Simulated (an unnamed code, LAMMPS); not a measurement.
# Settings and their price: ionic liquid MMIM+ FSI- at 350 K (75 atoms)

Density of this cell: 1.65 g/cm³. The cell holds 75 atoms: 15 C, 9 N, 27 H, 6 S, 12 O and 6 F. Cell: a = 9.425 Å, b = 9.425 Å, c = 9.425 Å, α = 90.0°, β = 90.0°, γ = 90.0°. 3 MMIM+, 3 FSI- placed at random, at 1.65 g/cm³; overlaps pushed apart, then 10 ps at 700 K with MMFF94 bonds, angles, torsions, charges and radii (Halgren, J. Comput. Chem. 17, 490 (1996)) in harmonic and 12-6 forms; charges of ions scaled by 0.8. Snapshot after 30 ps at 350 K and fixed volume.

Geometry: as built.

Reference run: Kohn-Sham DFT, PBE+D4, PAW (set soft_2), plane waves (unnamed code), cutoff 420 eV, Γ point, fermi-dirac smearing of 0.05 eV.

```
r.m.s. force component                           : 1.262 eV/Å
pressure                                         : 3.816 GPa
gap (highest filled to lowest empty level) : 3.871 eV
SCF cycles                                       : 10
time                                             : 10 s on 4 threads of Arm Neoverse V1, shared host
```

Variants, in no order:
A. functional PBEsol+D4
B. cutoff 250 eV
C. k-mesh 2×2×2

Q: Order the variants from the smallest to the largest r.m.s. change of the forces.

C, A, B.

```
                variant  Δ force, r.m.s. (meV/Å)  share of r.m.s. force (%)
        C. k-mesh 2×2×2                     3.99                      0.316
A. functional PBEsol+D4                      151                       11.9
       B. cutoff 250 eV                      302                       23.9
```

[Logs are printed without paths, hosts, clocks, repeated set-up lines and the standing remarks that a program may print on its own settings, such as how far it seeks lower states.]

[Hosts, paths, dates, database ids (printed as entryN), source tags and the programs' standing remarks are cut or masked in the printed files.]

[The MMFF94 radii named for the starting cell were scaled by 0.96; in molecules described by MMFF94, hydrogen bound to N, O or S took a small fixed 12-6 site in their place.]
